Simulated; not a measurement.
## BP (F-43m): free strain along [100] against strain, fitted and tested on a withheld row

System: BP (F-43m), 1 B and 1 P in the cell. From the study “BP (F-43m): modes against uniaxial strain along [001]”.

Method: DFT PBE, scalar-relativistic, plane waves, PAW; PAW set soft_1. Settings shared by all rows: cutoff 420 eV. Only the zone centre was solved, so an instability at another wavevector cannot show here.

Stress is positive in compression; energies are extrapolated to zero smearing, and E0 is that at rest; the edges not held and the atoms are relaxed in each cell.

The table, with one value held back:

```
strain (%)  free strain along [100] (%)
        -4                        0.814
        -3                        0.591
        -2                        0.381
        -1                        0.185
         0                        0.000
         1                       -0.169
         2                            ?
         3                       -0.474
         4                       -0.609
```

Fit the rows given and predict the free strain along [100] at strain = 2 %.

**Law.** A free edge answers a strain in proportion at first, so a cubic holds the ratio and its change. In symbols, y = c0 + c1 x + c2 x² + c3 x³, both in %, with free strain along [100] in %.

**Fit.** Least squares on 8 rows gives c0 = 0.0011601, c1 = -0.177, c2 = 0.0063444 and c3 = -5.4990e-5.

```
strain (%)  computed      fit  computed − fit
        -4     0.814   0.8142         -0.0002
        -3     0.591   0.5907          0.0003
        -2     0.381   0.3810          0.0000
        -1     0.185   0.1846          0.0004
         0     0.000   0.0012         -0.0012
         1    -0.169  -0.1696          0.0006
         3    -0.474  -0.4742          0.0002
         4    -0.609  -0.6088         -0.0002
```

At zero strain the ratio is −c1 = 0.177, the Poisson ratio for this pair of directions.

**Prediction.** At strain = 2 % the law predicts -0.3279 %. The computed value is -0.328 %, within one unit of its last digit of the prediction. The row lies between fitted rows, so this is an interpolation. The miss is of the size of the rounding of the printed values.

Measured cost of this study's runs, whether or not they are used above (PBE, BP, 2 atoms, cutoff 420 eV), all on 4 threads of Arm Neoverse V2, shared host:

| run | k-mesh | runs | wall time |
| --- | --- | --- | --- |
| cell relaxation | 10×10×10 | 1 | 1.4 s |
| cell relaxation | 12×12×12 | 9 | 1.1 to 3.7 s each |
| DFPT phonons | 12×12×12 | 9 | 9 to 28 s each |

[Logs are printed without paths, hosts, clocks, repeated set-up lines and the standing remarks that a program may print on its own settings, such as how far it seeks lower states.]

[Hosts, paths, dates, database ids (printed as entryN), source tags and the programs' standing remarks are cut or masked in the printed files.]
